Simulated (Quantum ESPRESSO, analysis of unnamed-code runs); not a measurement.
Entries from a set of simulations; values are calculated unless marked as measured.

## V_N in AlN (P6_3mc): configuration coordinates (+1/0) (Quantum ESPRESSO)

The cell holds 71 atoms: 36 Al and 35 N. Cell: a = 9.397 Å, b = 9.397 Å, c = 10.048 Å, α = 90.0°, β = 90.0°, γ = 120.0°. It derives from AlN. Nearest the centre at fractional (0.556, 0.444, 0.440): Al57 at 1.86 Å, Al26 at 1.87 Å, Al34 at 1.88 Å, Al33 at 2.01 Å, Al36 at 3.07 Å, N42 at 3.10 Å, N66 at 3.11 Å, N58 at 3.11 Å.

| Item | Value |
| --- | --- |
| method | Quantum ESPRESSO plane-wave DFT, PBE, GBRV 1.5 PBE potentials; relaxation of all atoms of a defect supercell at fixed charge in a uniform background (and 2 further levels or steps) |
| program | Quantum ESPRESSO 7.5 and analysis of the unnamed code runs 0.2.0 |
| settings of one run | cutoff 612.256 eV, 150 bands, potential files Al: al_pbe_v1.uspp.F.UPF, N: n_pbe_v1.2.uspp.F.UPF, valence Al: 3.0, N: 5.0 e, potential kinds Al: us, N: us |
| cost | 10 runs, 18 min in all on 4 MPI ranks of Arm Neoverse V1, shared host (the runs of this entry) |
| notes | The program’s warnings: negative rho. These are differences at fixed charge from uncorrected cell energies; ions beyond the cell can’t answer, so in an ionic host they are too small. No level is placed here, since that needs the host’s edges and a correction. Limits: one start from small random displacements, which can miss a deeper distorted minimum; one cell of 71 atoms at the zone centre, images 9.4 Å apart; that one point can miss the host’s band edges, so a level near an edge may be bound by the sampling alone; PBE makes the gap too small and tends to spread out bound carriers. |
| ΔQ | 1.22 amu½ Å |
| relaxation energy of charge plus 1 | 0.46 eV |
| relaxation energy of charge 0 | 0.42 eV |
| Huang–Rhys factor of charge 0 | 8.6 |

The change of charge moves the atoms by ΔQ = 1.22 amu½ Å, and the cell's lattice takes up 0.46 eV (charge +1) and 0.42 eV (charge 0). From the minimum of charge 0 to that of charge +1 the largest moves are 0.07 to 0.10 Å, by 3 Al and 2 N atoms, 1.9 to 3.2 Å from the defect's centre.

[Hosts, paths, dates, database ids (printed as entryN), source tags and the programs' standing remarks are cut or masked in the printed files.]
